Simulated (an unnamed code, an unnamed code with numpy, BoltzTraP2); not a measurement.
# TlBr: polar coupling, polarons and model mobilities

Aim: how strongly do carriers in TlBr couple to the lattice, and what mobility can be expected? The cell was relaxed beforehand at this level; its volume lies 11.3 % under that of the starting entry.

Method: DFT LDA, scalar-relativistic, plane waves, PAW, in the unnamed code.

Report form: the programs' logs are mostly left out.

### Step 1. The structure

Symmetry: Fm-3m, No. 225, cubic system. Conventional cell: a = 6.424 Å, b = 6.424 Å, c = 6.424 Å, α = 90.00°, β = 90.00°, γ = 90.00°. Nearest to Tl lie 6 Br at 3.21 Å. Nearest to Br lie 6 Tl at 3.21 Å. Farther neighbours and most contacts between anions are not listed.

### Step 2. Tighter thresholds

The runs that follow take small differences, which need a base closer to rest than an ordinary relaxation gives.

Contents of input.yaml:

```yaml
crystal:
  lattice:
    - [0.0, 3.2120505949, 3.2120505949]
    - [3.2120505949, 0.0, 3.2120505949]
    - [3.2120505949, 3.2120505949, 0.0]
  atoms:
    - { symbol: Tl, position: [0.0, 0.0, 0.0] }
    - { symbol: Br, position: [0.5, 0.5, 0.5] }
kpoints:
  mp_grid: { grid: [8, 8, 8] }
hamiltonian:
  xc: lda
scf:
  occupations: { method: fixed }
output:
  forces: true
  stress: true
  eigenvalues: true
relax:
  adjacent_minimum: "off"
  f_tol: 0.001
  max_steps: 60
  cell: { stress_tol: 0.01 }
```

On the command line:

```sh
> dft run input.yaml --threads 2 --pin off --max-ram 5120MiB --backend cpu --events-out ev --progress --plain --runs-dir out
```

Wall time 1.8 s (2 threads of Intel Xeon Platinum 8488C (Sapphire Rapids), shared host); peak memory 0.38 GiB; 3.4 s of CPU time.

Little changed from the start: no atom moved by 0.005 Å and no cell edge by 0.1 %.

This step gave:

```
free energy                         : -13841.8892 eV
pressure                            : -0.008592 GPa
energy per atom                     : -6920.9446 eV
volume per atom                     : 33.10 Å³
VBM k                               : 0, 0, -0.5
CBM k                               : 0, 0, -0.5
gap on the ground-state mesh        : 1.490 eV
direct gap on the ground-state mesh : 1.490 eV
```

### Step 3. Curvature at the band edges

Central differences along 13 directions give the curvature at each extremum. Two step lengths are used, which the caption names.

Contents of input.yaml:

```yaml
crystal:
  lattice:
    - [0.0, 3.2108039901, 3.2108039901]
    - [3.2108039901, 0.0, 3.2108039901]
    - [3.2108039901, 3.2108039901, 0.0]
  atoms:
    - { symbol: Tl, position: [0.0, 0.0, 0.0] }
    - { symbol: Br, position: [0.5, 0.5, 0.5] }
kpoints:
  mp_grid: { grid: [8, 8, 8] }
hamiltonian:
  xc: lda
scf:
  occupations: { method: gaussian, width: 0.01 }
  n_extra_bands: 8
output:
  eigenvalues: true
  eigenstates:
    kpoints:
      - [0.0, 0.0, -0.5]
      - [0.0, 0.004088123, -0.495911877]
      - [0.004088123, 0.0, -0.495911877]
      - [0.004088123, 0.004088123, -0.5]
      - [0.002890739, 0.002890739, -0.494218522]
      - [-0.002890739, 0.002890739, -0.5]
      - [0.002890739, 0.005781478, -0.497109261]
      - [-0.002890739, 0.0, -0.497109261]
      [... 98 more points cut here ...]
checkpoint:
  read: start.run
  write: ck
  compress: false
  write_wavefunctions: false
  write_every: 100000
```

Wall time 1.9 s (2 threads); peak memory 0.35 GiB; 3.5 s of CPU time.

This step gave:

```
gap                             : 1.490 eV
least direct gap at the extrema : 1.490 eV
```

Principal masses from central differences at 0.008 and 0.03 1/Å; none where several bands meet, where no mass tensor could be fitted or where the gap at the point is too small for a parabola. Band extrema:

| band | point | k1 | k2 | k3 | valleys in the zone | degeneracy | E - E_VBM (eV) | direct gap there (eV) | m1 (m_e) | m2 (m_e) | m3 (m_e) | DOS mass of one valley (m_e) | conductivity mass (m_e) | non-parabolicity (1/eV) |
| --- | --- | --- | --- | --- | --- | --- | --- | --- | --- | --- | --- | --- | --- | --- |
| conduction | L | 0 | 0 | -0.5 | 4 | 1 | 1.49 | 1.49 | 0.234 | 0.274 | 0.274 | 0.26 | 0.259 | - |
| valence | L | 0 | 0 | -0.5 | 4 | 1 | 0 | 1.49 | 0.288 | 0.288 | 0.308 | 0.295 | 0.295 | - |

The refined gap is 1.490 eV, within a few meV of the value on the ground-state mesh. Spin–orbit coupling is left out, and with these heavy atoms it can move the edges and change the masses.

### Step 4. Deformation potentials

Levels of different cells share no zero. Differences between bands need none; single edges are taken against the potential at the nuclei and a deep semicore band.

This step: DFT LDA, scalar-relativistic, plane waves, PAW (unnamed code with numpy post-processing).

Numbers from this step:

```
bulk modulus                            : 26.4 GPa
conduction volume potential             : -2.289 eV, from the deepest semicore band
valence volume potential                : -6.654 eV, from the deepest semicore band
C11                                     : 63.1 GPa
C12                                     : 8.1 GPa
C44                                     : 2.8 GPa
Ξu of the L valleys                     : 3.685 eV, Herring-Vogt Xi_u of that conduction valley
volume deformation potential of the gap : 4.365 eV, dE_gap/dlnV
pressure coefficient of the gap         : -165.3 meV/GPa
```

Central differences at +-0.005; hydro per unit volume strain; trig: xy = yz = xz; mean over a degenerate set; potential at the nuclei: smooth potential under a Gaussian of 0.2 Å, mean over atoms; neither reference gives absolute potentials. Deformation, by row:

| strain | band | point | kx (Å⁻¹) | ky (Å⁻¹) | kz (Å⁻¹) | dE/d(strain), from the electrostatic potential at the nuclei (eV) | the same from the deepest semicore band (eV) | lowest branch less the mean (eV) | highest branch less the mean (eV) |
| --- | --- | --- | --- | --- | --- | --- | --- | --- | --- |
| hydro | conduction | L | -0.489 | 0.489 | -0.489 | 0.079 | -2.289 | - | - |
| hydro | valence | L | -0.489 | 0.489 | -0.489 | -4.285 | -6.654 | - | - |
| zz | conduction | L | -0.489 | 0.489 | -0.489 | 0.082 | -2.29 | - | - |
| zz | valence | L | -0.489 | 0.489 | -0.489 | -4.284 | -6.657 | - | - |
| trig | conduction | L | -0.489 | 0.489 | -0.489 | -2.454 | -2.46 | - | - |
| trig | conduction | L | -0.489 | -0.489 | -0.489 | 7.373 | 7.367 | - | - |
| trig | valence | L | -0.489 | 0.489 | -0.489 | -2.2 | -2.206 | - | - |
| trig | valence | L | -0.489 | -0.489 | -0.489 | 6.621 | 6.615 | - | - |

One per cent more volume, by uniform scaling, moves the gap of 1.49 eV by +44 meV.

### Step 5. Linear response at Γ

The response to fields and displacements at Γ gives ε∞, the Born charges and the optical modes.

This step: DFT LDA, scalar-relativistic, plane waves, PAW (unnamed code).

input.yaml, the sections that differ from step 3:

```yaml
scf:
  occupations: { method: fixed }
output:
  eigenvalues: true
phonons:
  method: dfpt
  dielectric: true
  rigid_motions: translations
# crystal, kpoints, hamiltonian: as in step 3
# checkpoint: removed
```

The job ended after 17 s (2 threads; peak memory 0.6 GiB).

Numbers from this step:

| Quantity | Value |
| --- | --- |
| Γ frequencies | 0, 0, 0, 67.52, 67.52, 67.52 cm⁻¹ (negative: imaginary), no LO-TO term |
| point group | m-3m |

ε∞:

```
6.01 0.00 0.00
0.00 6.01 0.00
0.00 0.00 6.01
```

ε₀ (ions relaxed, fixed cell):

```
17.27  0.00  0.00
 0.00 17.27  0.00
 0.00  0.00 17.27
```

Born charge (rows field, columns displacement) (e), principal values of the symmetric part by kind of site:

```
atom  atoms with these values    low  middle   high   mean
 Tl1                        1   1.99    1.99   1.99   1.99
 Br2                        1  -1.99   -1.99  -1.99  -1.99
```

In full for Tl1:

```
1.99 0.00 0.00
0.00 1.99 0.00
0.00 0.00 1.99
```

Transverse modes. Lines of the infrared spectrum (strongest = 100):

| position (cm⁻¹) | label | IR intensity ((D/A)^2/amu), degenerate modes summed, relative |
| --- | --- | --- |
| 68 | T1u | 100 |

No LO-TO term; unit eigenvectors of the mass-weighted matrix. The modes at Γ (shares of kinetic energy by element, %):

```
mode  frequency (cm⁻¹)  symmetry  Tl %  Br %
   1               0.0       T1u    72    28
   2               0.0       T1u    72    28
   3               0.0       T1u    72    28
   4              67.5       T1u    28    72
   5              67.5       T1u    28    72
   6              67.5       T1u    28    72
```

Displacements in mode 6 (67.5 cm⁻¹), the largest set to 1:
```
Tl1  0.00  0.22 -0.39
Br2  0.00 -0.57  1.00
```

The ions raise the dielectric constant from 6.01 to 17.3, as means over the axes. At Γ itself the modes leave out the LO-TO term; with it the longitudinal polar modes lie above their transverse partners.

### Step 6. Models fed with these numbers

The masses and dielectric data now enter closed formulas: Feynman's polaron for polar coupling.

This step: DFT LDA, scalar-relativistic, plane waves, PAW (unnamed code with numpy post-processing).

This step gave:

```yaml
electron_hydrogenic_level: 11.8 meV, effective-mass donor or acceptor, conductivity mass and static constant
electron_bohr_radius: 35.3 Å
hole_hydrogenic_level: 13.4 meV, effective-mass donor or acceptor, conductivity mass and static constant
hole_bohr_radius: 31 Å
froehlich_estimate_of_the_gap_shift: -50.1 meV, zero-point, weak-coupling estimate
wannier_exciton_binding: 51.9, 6.29 meV, with eps_inf and with eps_static
```

Isotropic Froehlich model, one effective LO mode; binding, v, w, mass and radius near 0 K, while the mobility takes v and w at 300 K. Polarons, by row:

```csv
carrier,Froehlich alpha,alpha hw (meV),Feynman binding energy (meV),v,w,model mass v²/w² (band masses),radius (Å),Hellwarth mobility at 300 K (cm²/Vs)
electron,1.71,24.3,24.9,3.15,2.71,1.35,61.5,78
hole,1.82,25.8,26.6,3.17,2.7,1.38,55.8,63.3
```

Polar modes alone. Electron mobility, Hellwarth polaron against temperature:

```
temperature (K)  electron mobility, Hellwarth polaron (cm²/Vs)
            100                                            182
            150                                            122
            200                                             99
            300                                             78
            400                                           67.3
            500                                           60.5
            700                                           51.8
```

Polar modes alone. Hole mobility, Hellwarth polaron against temperature:

```
temperature (K)  hole mobility, Hellwarth polaron (cm²/Vs)
            100                                        146
            150                                       98.4
            200                                       80.1
            300                                       63.3
            400                                       54.8
            500                                       49.3
            700                                       42.3
```

Formulas: α = (e²/4πε₀ħ)(1/ε∞ − 1/ε₀)√(m/2ħω) with the density-of-states mass of one valley; Feynman's variational v and w at temperature (Ōsaka), with Hellwarth's mobility on the conductivity mass; acoustic rate ∝ D² kT g(E)/C; Brooks–Herring impurities; elastic rates added at each energy, and the polar term solved with its in-scattering on Rode's ladder of energies E ± ħω; hydrogenic level 13.6 eV · m/ε₀² on the conductivity mass.

The models took:

| Quantity | Value |
| --- | --- |
| masses from | DFT LDA, scalar-relativistic, plane waves, PAW  |
| coupling from | DFT LDA, scalar-relativistic, plane waves, PAW  |
| ε∞ | 6.014  |
| ε static | 17.27  |
| LO energy | 14.19 meV, effective (Hellwarth-Biaggio B) |
| longitudinal modulus | 43.3 GPa |
| potential reference | deepest semicore band  |
| electron DOS mass | 0.26 m_e, one valley and band |
| electron conductivity mass | 0.259 m_e |
| electron valleys or bands | 4  |
| hole DOS mass | 0.295 m_e, one valley and band |
| hole conductivity mass | 0.295 m_e |
| hole valleys or bands | 4  |

### Step 7. Results

```
electron polaron                   : α = 1.71, binding 24.9 meV, Hellwarth mobility (polar modes) 78 cm²/Vs at 300 K
hole polaron                       : α = 1.82, binding 26.6 meV, Hellwarth mobility (polar modes) 63.3 cm²/Vs at 300 K
electron hydrogenic level          : 11.8 meV, effective-mass donor or acceptor, conductivity mass and static constant
electron bohr radius               : 35.3 Å
hole hydrogenic level              : 13.4 meV, effective-mass donor or acceptor, conductivity mass and static constant
hole bohr radius                   : 31 Å
Fröhlich estimate of the gap shift : -50.1 meV, zero-point, weak-coupling estimate
Wannier exciton binding            : 51.9, 6.29 meV, with eps_inf and with eps_static
```

**Reading.** Both carriers couple with intermediate strength, and form large polarons of raised mass. No relaxation-time mobility is given for the electron: the model takes no shear part into its acoustic potential for this edge. No relaxation-time mobility is given for the hole: the model takes no shear part into its acoustic potential for this edge. The continuum model cannot tell whether a carrier traps itself on a few atoms, as holes do in many halides and oxides. These are closed-form models on parabolic, isotropic bands, good for trends. They leave out intervalley, optical deformation and piezoelectric scattering, so where polar coupling is weak the mobilities can be several times too high, for holes up to ten times. Semilocal functionals usually give gaps that are too small, and light masses that are too light along with them. Spin–orbit coupling is left out, which can shift and split bands of the heavier elements.

[Launcher and loader lines and one remark on files are left out of these logs.]

[Logs are printed without paths, hosts, clocks, repeated set-up lines and the standing remarks that a program may print on its own settings, such as how far it seeks lower states.]

[Hosts, paths, dates, database ids (printed as entryN), source tags and the programs' standing remarks are cut or masked in the printed files.]
